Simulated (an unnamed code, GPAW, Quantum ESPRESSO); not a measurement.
# Bilayer T-ZrS2: surface electronic structure, part 2 of 8

Wanted: the bands by layer, the work function or ionisation potential, and valence spectra of bilayer T-ZrS2.

unnamed code, Quantum ESPRESSO 7.5 and GPAW 26.7.0; DFT, PBEsol, plane-wave PAW, default files, scalar-relativistic (the session's first sound run).

So far, gap on the k-mesh (eV): step 2 (the crystal that the slab is cut from) 0.722.

## Step 4: Layer-resolved bands, DOS and potential (continued)

A(k,E), total over k along the path and E. Zero: valence-band maximum.

Ten even steps from '0' (0.03 eV⁻¹) to '9' (5.68 eV⁻¹), each cell a mean:
```
012344555541113554310000000100
000111111000000011001122211000
445444432100000012356777788644
764321123432223446653211112467
555555553333333453100000000244
111234457887678631100000013311
000000000113432224443322331000
000000000001110000011222100000
000000001124642111000000000000
000001343589788644321111000000
011344226751114656666666532110
565322455312221331124444565555
998888652101110134334444468999
235765565567776567877788866632
765446765554345555654334444467
887765433222222233444211112478
111111112222222221123432334311
000000000000000000000122210000
000000000000000000000000000000
000000000000000000000000000000
000000000000000000000000000000
000000000000000000000000000000
```
Columns: k along the path (Å⁻¹) from 0 to 2.73; rows upwards: E (eV) from -7.22 to 4.83.

A(k,E), top over k along the path and E. Zero: valence-band maximum.

Values in eV⁻¹, 12 rows by 16 columns, each cell a mean:
```
0.18 0.40 0.66 0.76 0.73 0.54 0.20 0.37 0.70 0.61 0.27 0.24 0.31 0.25 0.22 0.17
1.25 1.07 0.83 0.73 0.61 0.31 0.15 0.21 0.45 0.87 1.28 1.36 1.34 1.40 1.41 1.30
0.91 1.05 1.16 1.16 1.19 1.03 0.74 0.88 1.01 0.63 0.22 0.13 0.11 0.15 0.52 0.86
0.09 0.12 0.17 0.25 0.35 0.80 1.27 1.05 0.68 0.64 0.61 0.56 0.53 0.58 0.31 0.10
0.05 0.05 0.07 0.11 0.23 0.39 0.77 0.55 0.30 0.19 0.14 0.16 0.17 0.10 0.06 0.05
0.13 0.26 0.51 0.58 0.85 1.13 0.66 0.95 1.01 0.92 0.83 0.71 0.69 0.45 0.24 0.13
1.47 1.18 0.96 0.96 0.72 0.30 0.36 0.31 0.50 0.47 0.57 0.74 0.73 1.02 1.27 1.47
0.75 1.04 1.08 1.20 1.06 1.14 1.18 1.17 1.08 1.28 1.29 1.23 1.30 1.20 1.02 0.76
1.09 0.96 0.92 0.75 0.77 0.59 0.49 0.53 0.71 0.76 0.74 0.50 0.31 0.41 0.81 1.08
0.07 0.08 0.07 0.07 0.09 0.18 0.25 0.22 0.12 0.08 0.11 0.34 0.47 0.43 0.19 0.07
0.02 0.02 0.02 0.02 0.02 0.02 0.03 0.03 0.02 0.02 0.02 0.03 0.04 0.03 0.03 0.02
0.01 0.01 0.01 0.01 0.01 0.01 0.01 0.01 0.01 0.01 0.01 0.01 0.01 0.01 0.01 0.01
```
Columns: k along the path (Å⁻¹) from 0 to 2.73; rows upwards: E (eV) from -7.22 to 4.83.

A(k,E), middle over k along the path and E. Zero: valence-band maximum.

Values in eV⁻¹, 12 rows by 16 columns, each cell a mean:
```
0.10 0.24 0.42 0.53 0.53 0.41 0.16 0.29 0.50 0.40 0.16 0.11 0.11 0.11 0.12 0.09
0.56 0.39 0.30 0.38 0.45 0.31 0.16 0.23 0.40 0.55 0.57 0.41 0.30 0.36 0.49 0.58
0.46 0.61 0.73 0.76 0.77 0.72 0.65 0.69 0.63 0.33 0.11 0.06 0.05 0.08 0.32 0.43
0.06 0.08 0.12 0.17 0.23 0.46 0.63 0.56 0.44 0.48 0.50 0.49 0.48 0.50 0.22 0.06
0.04 0.05 0.07 0.12 0.26 0.46 1.14 0.74 0.34 0.21 0.14 0.15 0.16 0.09 0.05 0.05
0.17 0.36 0.69 0.77 1.12 1.58 0.95 1.36 1.37 1.20 1.07 0.93 0.92 0.58 0.29 0.17
1.64 1.28 1.05 1.17 0.93 0.34 0.35 0.30 0.65 0.65 0.75 0.94 0.87 1.28 1.46 1.64
0.76 1.22 1.17 1.13 0.99 1.02 1.04 1.03 0.98 1.20 1.16 1.19 1.36 1.25 1.16 0.77
1.67 1.34 1.23 0.95 0.73 0.46 0.34 0.38 0.62 0.84 1.03 0.71 0.45 0.56 1.13 1.65
0.12 0.13 0.11 0.09 0.11 0.23 0.29 0.27 0.16 0.10 0.15 0.49 0.68 0.64 0.30 0.12
0.03 0.03 0.03 0.03 0.02 0.02 0.03 0.03 0.02 0.02 0.03 0.04 0.05 0.04 0.04 0.03
0.02 0.02 0.02 0.01 0.01 0.01 0.01 0.01 0.01 0.01 0.01 0.02 0.02 0.02 0.02 0.02
```
Columns: k along the path (Å⁻¹) from 0 to 2.73; rows upwards: E (eV) from -7.22 to 4.83.

Peaks of A(k,E) at the labelled points: for each region the eleven nearest the zero at most, each over 6 % of that point's highest, and the highest may be left out; weight and spread sum the levels within three half widths or 0.3 eV, so near peaks share levels. Peaks of the spectral function, the first 40 of 64 rows:

```
point  weight on  E (eV)  A (1/eV)  weight near the peak  rms spread of levels (eV)
    K      total   -3.44     7.692                     6                      0.176
    K      total   -1.92     8.049                     5                      0.097
    K      total   -1.48     3.396                     4                      0.177
    K      total    2.36     4.242                     2                      0.045
    K      total    3.04     5.797                     4                      0.117
    K      total    3.22     5.726                     4                      0.117
    K        top    -3.4     2.667                 1.763                      0.155
    K        top   -1.94     2.744                 1.694                      0.096
    K        top    2.36      1.71                 0.806                      0.045
    K        top    3.04     2.354                 1.626                      0.117
    K        top    3.22     2.324                 1.626                      0.117
    K     middle   -3.62     3.837                 2.122                      0.082
    K     middle   -1.84     2.739                 2.138                      0.209
    K     middle   -1.46     1.552                 1.643                      0.187
    K     middle    2.36      0.82                 0.386                      0.045
    K     middle    3.04     1.085                 0.747                      0.117
    K     middle    3.24     1.075                 0.747                      0.117
    Γ      total    -4.4     2.283                     1                          0
    Γ      total   -3.58      2.51                     1                          0
    Γ      total   -2.76     8.484                     4                      0.021
    Γ      total   -1.44     2.403                     1                          0
    Γ      total    -0.1     8.177                     5                      0.094
    Γ      total     1.6     8.548                     4                      0.018
    Γ      total    2.52      3.14                     2                      0.109
    Γ      total    2.68     3.078                     2                      0.109
    Γ        top    -4.4     0.711                 0.307                          0
    Γ        top   -3.58     0.977                 0.399                          0
    Γ        top   -2.76     2.942                 1.386                      0.021
    Γ        top   -1.44     0.814                 0.341                          0
    Γ        top   -0.12     2.275                 1.393                      0.095
    Γ        top     1.6     3.482                 1.639                      0.018
    Γ        top     2.5     1.052                 0.638                      0.109
    Γ     middle    -4.4      0.86                 0.385                          0
    Γ     middle   -3.58     0.555                 0.202                          0
    Γ     middle   -2.76     2.595                 1.224                      0.021
    Γ     middle   -1.44     0.773                 0.317                          0
    Γ     middle    -0.1     3.626                 2.213                      0.092
    Γ     middle     1.6     1.576                 0.718                      0.018
    Γ     middle    2.68     1.149                 0.723                      0.108
    M      total   -4.54     4.027                     2                      0.043
```

The DOS has structure finer than the step of the table below, so its rows give means over 1 eV, whole bins alone (the curve runs from -28.8 to 4.60 eV). Peaks (eV: height): total -26.8: 39.0, -11.3: 11.0, -2.5: 10.7, 3.6: 8.64; S 3p -3.4: 5.98, -2.5: 7.03, -2.1: 6.56, -1.2: 6.21; S 3s -11.3: 9.57; Zr 4d -3.4: 1.93, -2.5: 3.29, 1.8: 3.90, 3.6: 7.22; Zr 5s -12.3: 0.518, -12.0: 0.536, -3.9: 0.287, 3.6: 0.296.

* holds the states left over by the projection beside any projected weight of its own. Table of DOS by E, zero at the valence-band maximum; means over each step; values in states/eV/cell:

```
E (eV)  total     S 3p     S 3s   Zr 4d   Zr 5s   Zr 5p*  Zr 4p
   -28      0        0        0       0       0        0      0
   -27   11.9    0.176   0.0625  0.0165  0.0178        0   11.6
   -26  0.109  0.00111   8.6e-5  7.5e-5  4.9e-5        0  0.108
   -25      0        0        0       0       0        0      0
   -24      0        0        0       0       0        0      0
   -23      0        0        0       0       0        0      0
   -22      0        0        0       0       0        0      0
   -21      0        0        0       0       0        0      0
   -20      0        0        0       0       0        0      0
   -19      0        0        0       0       0        0      0
   -18      0        0        0       0       0        0      0
   -17      0        0        0       0       0        0      0
   -16      0        0        0       0       0        0      0
   -15      0        0        0       0       0        0      0
   -14      0        0        0       0       0        0      0
   -13  0.205  0.00197    0.126  5.9e-4  0.0747   8.3e-4      0
   -12   3.92   0.0460     2.98   0.413   0.449   0.0390      0
   -11   3.87   0.0330     3.36   0.338  0.0716   0.0659      0
   -10      0        0        0       0       0        0      0
    -9      0        0        0       0       0        0      0
    -8      0        0        0       0       0        0      0
    -7      0        0        0       0       0        0      0
    -6      0        0        0       0       0        0      0
    -5  0.148   0.0920  0.00155  0.0377  0.0159  0.00123      0
    -4   3.91     2.65   0.0715   0.908   0.235   0.0515      0
    -3   6.97     4.71    0.142    1.85   0.160    0.115      0
    -2   6.58     4.79    0.178    1.43  0.0611    0.129      0
    -1   5.39     4.70   0.0606   0.489  0.0193    0.118      0
     0  0.995    0.922  0.00611  0.0494  9.9e-4   0.0163      0
     1   1.34    0.295   0.0272   0.945  0.0261   0.0490      0
     2   3.69    0.711   0.0234    2.79  0.0307    0.135      0
     3   4.88    0.943   0.0178    3.74  0.0379    0.145      0
     4   2.26    0.277   0.0154    1.83  0.0753   0.0570      0
```

Simulated valence spectra by photon energy, shown to 13 eV, since a deeper line would dwarf them at some energies; the 100 % can be that line's tail at the edge; this run's widths, added to any smearing of the DOS itself: Gaussian 0.6 eV, Lorentzian 0.2 eV plus 0.08 an eV of depth. The intensity by binding energy, zero at the valence-band maximum; values in % of the maximum within 13 eV:

```
binding energy (eV)  21.2 eV  40.8 eV  1253.6 eV  1486.7 eV  5414.7 eV
                 -1     1.99     2.34       2.75       2.52       1.41
                  0     12.5     12.9       15.2       13.5       5.29
                  1     50.1     50.4       56.5       49.9       18.6
                  2     79.9     80.3       78.9       70.1       27.4
                  3     83.0     83.8       77.6       69.0       27.1
                  4     46.4     45.5       45.7       40.8       17.6
                  5     9.03     9.59       10.2       9.31       4.90
                  6     2.42     3.39       4.40       4.18       3.01
                  7     1.22     2.55       4.01       3.91       3.35
                  8    0.754     2.70       4.95       4.91       4.59
                  9    0.515     3.89       7.98       7.97       7.79
                 10    0.376     8.67       19.2       19.3       19.2
                 11        -     33.2       75.8       75.8       75.8
                 12        -     32.9       76.3       76.4       77.1
```

Maxima picked by a test of local sharpness, so broad peaks and shoulders can be missing; peaks within 0.45 eV of a curve's cut are left out. Valence peaks, by row:

```
photon energy (eV)  binding energy (eV)  height (% of the maximum within 13 eV)  main shell  its share (%)
              21.2                2.472                                     100       Zr 4d          64.82
              40.8                26.77                                   134.2       Zr 4p          99.43
              40.8                11.47                                   43.93        S 3s          69.91
              40.8                2.472                                     100       Zr 4d          62.19
              1254                26.77                                   228.7       Zr 4p          99.43
              1254                11.47                                     100        S 3s           89.5
              1254                2.472                                   92.38        S 3p          51.09
              1487                26.77                                   237.5       Zr 4p          99.48
              1487                11.47                                     100        S 3s          90.25
              1487                2.472                                      82        S 3p          50.19
              5415                26.77                                   251.2       Zr 4p          99.62
              5415                11.47                                     100        S 3s          93.72
              5415                2.422                                    31.2        S 3p          43.17
```

From the valence-band maximum. Planar mean, electrostatic potential against z:

z (Å), planar mean, electrostatic potential (eV) and a bar from the least value:
```
        0        6.4 ##############################
        1        6.4 ##############################
        2        6.4 ##############################
        3        6.4 ##############################
        4        6.4 ##############################
        5        6.3 ##############################
        6        6.2 ##############################
        7        1.3 ######################
        8       -5.8 ###########
        9      -13.1 
       10       -5.8 ###########
       11       -1.7 ##################
       12        5.1 ############################
       13       -3.8 ##############
       14       -6.9 ##########
       15      -11.0 ###
       16       -5.2 ############
       17        3.9 ##########################
       18        6.3 ##############################
       19        6.4 ##############################
       20        6.4 ##############################
       21        6.4 ##############################
       22        6.4 ##############################
       23        6.4 ##############################
```

Shapes are the site's partial DOS without matrix elements, which overweights lines from ligand s bands. Table of intensity by emission energy less the core level's binding energy, zero at the valence-band maximum; read off at these points; values in % of the unpolarised maximum:

```
emission energy less the core level's binding energy (eV)  S K-beta  S K-beta, E along x  S K-beta, E along y  S K-beta, E along z  S L2,3  Zr L-beta2
                                                    -28.0     0.600                0.604                0.604                0.593   0.378       0.471
                                                    -27.0     0.977                1.000                1.000                0.932   0.659       0.571
                                                    -26.0     0.778                0.813                0.813                0.707   0.493       0.568
                                                    -25.0     0.438                0.456                0.456                0.402   0.315       0.525
                                                    -24.0     0.287                0.296                0.296                0.269   0.270       0.520
                                                    -23.0     0.225                0.230                0.230                0.215   0.276       0.549
                                                    -22.0     0.202                0.205                0.205                0.195   0.309       0.605
                                                    -21.0     0.196                0.198                0.198                0.192   0.363       0.686
                                                    -20.0     0.201                0.203                0.203                0.198   0.445       0.797
                                                    -19.0     0.215                0.216                0.216                0.213   0.565       0.948
                                                    -18.0     0.236                0.236                0.236                0.235   0.749        1.16
                                                    -17.0     0.265                0.264                0.264                0.267    1.05        1.47
                                                    -16.0     0.306                0.303                0.303                0.312    1.57        1.97
                                                    -15.0     0.364                0.357                0.357                0.379    2.62        2.83
                                                    -14.0     0.460                0.440                0.440                0.498    5.31        4.56
                                                    -13.0     0.665                0.604                0.604                0.788    16.0        8.57
                                                    -12.0      1.11                0.943                0.943                 1.44    65.5        16.4
                                                    -11.0      1.17                 1.00                 1.00                 1.50    67.5        16.3
                                                    -10.0      1.05                 1.01                 1.01                 1.12    12.8        9.40
                                                     -9.0      1.28                 1.28                 1.28                 1.26    4.74        6.65
                                                     -8.0      1.77                 1.81                 1.81                 1.70    2.45        6.58
                                                     -7.0      2.76                 2.84                 2.84                 2.59    1.51        8.49
                                                     -6.0      5.09                 5.28                 5.28                 4.70    1.06        13.9
                                                     -5.0      14.0                 14.7                 14.7                 12.6   0.948        29.2
                                                     -4.0      52.0                 54.1                 54.1                 47.8    2.59        63.1
                                                     -3.0      84.2                 91.1                 91.1                 70.3    4.31        95.1
                                                     -2.5      98.6                  102                  102                 91.5    4.79        99.5
                                                     -2.3      99.9                 98.4                 98.4                  103    5.74        96.2
                                                     -2.0      94.4                 89.5                 89.5                  104    6.18        86.5
                                                     -1.0      86.8                 84.5                 84.5                 91.3    2.23        48.6
                                                      0.0      29.7                 24.4                 24.4                 40.3   0.456        22.2
                                                      1.0      6.65                 6.14                 6.14                 7.67   0.243        10.5
```

Sums over each group's atoms; left-over states aren't shared out by site. Site centres, by row:

```
       group  element  shell  occupied states  centre of occupied part (eV)  centre up to the window's top (eV)
     layer 1        S     3s            1.746                        -11.07                              -10.85
     layer 1        S     3p            4.529                        -2.453                              -1.841
     layer 2       Zr     5s           0.5523                        -8.406                              -6.857
     layer 2       Zr     4p            5.862                        -26.78                              -26.78
     layer 2       Zr     4d            2.763                        -3.961                              0.2993
     layer 3        S     3s            1.748                        -11.11                              -10.87
     layer 3        S     3p             4.53                        -2.581                              -1.988
other layers        S     3s            3.494                        -11.09                              -10.86
other layers        S     3p            9.059                        -2.517                              -1.915
other layers       Zr     5s           0.5523                        -8.406                              -6.857
other layers       Zr     4p            5.862                        -26.78                              -26.78
other layers       Zr     4d            2.763                        -3.961                              0.2993
```

Cost of the run (unnamed code, SCF, states at listed k-points, fields at the nuclei and DOS, PBEsol, ZrS2, 6 atoms, k-mesh 12×12×1, cutoff 420 eV): 3.4 s of wall time on 8 threads of AMD EPYC 9B14 (Zen 4), shared host.

(Continued in part 3 of 8.)

[Logs are printed without paths, hosts, clocks, repeated set-up lines and the standing remarks that a program may print on its own settings, such as how far it seeks lower states.]

[Hosts, paths, dates, database ids (printed as entryN), source tags and the programs' standing remarks are cut or masked in the printed files.]

[Maps of the electrostatic potential energy from the unnamed code leave out the sawtooth potential of an applied field or a dipole correction, so their vacuum need not be flat; work functions include it.]
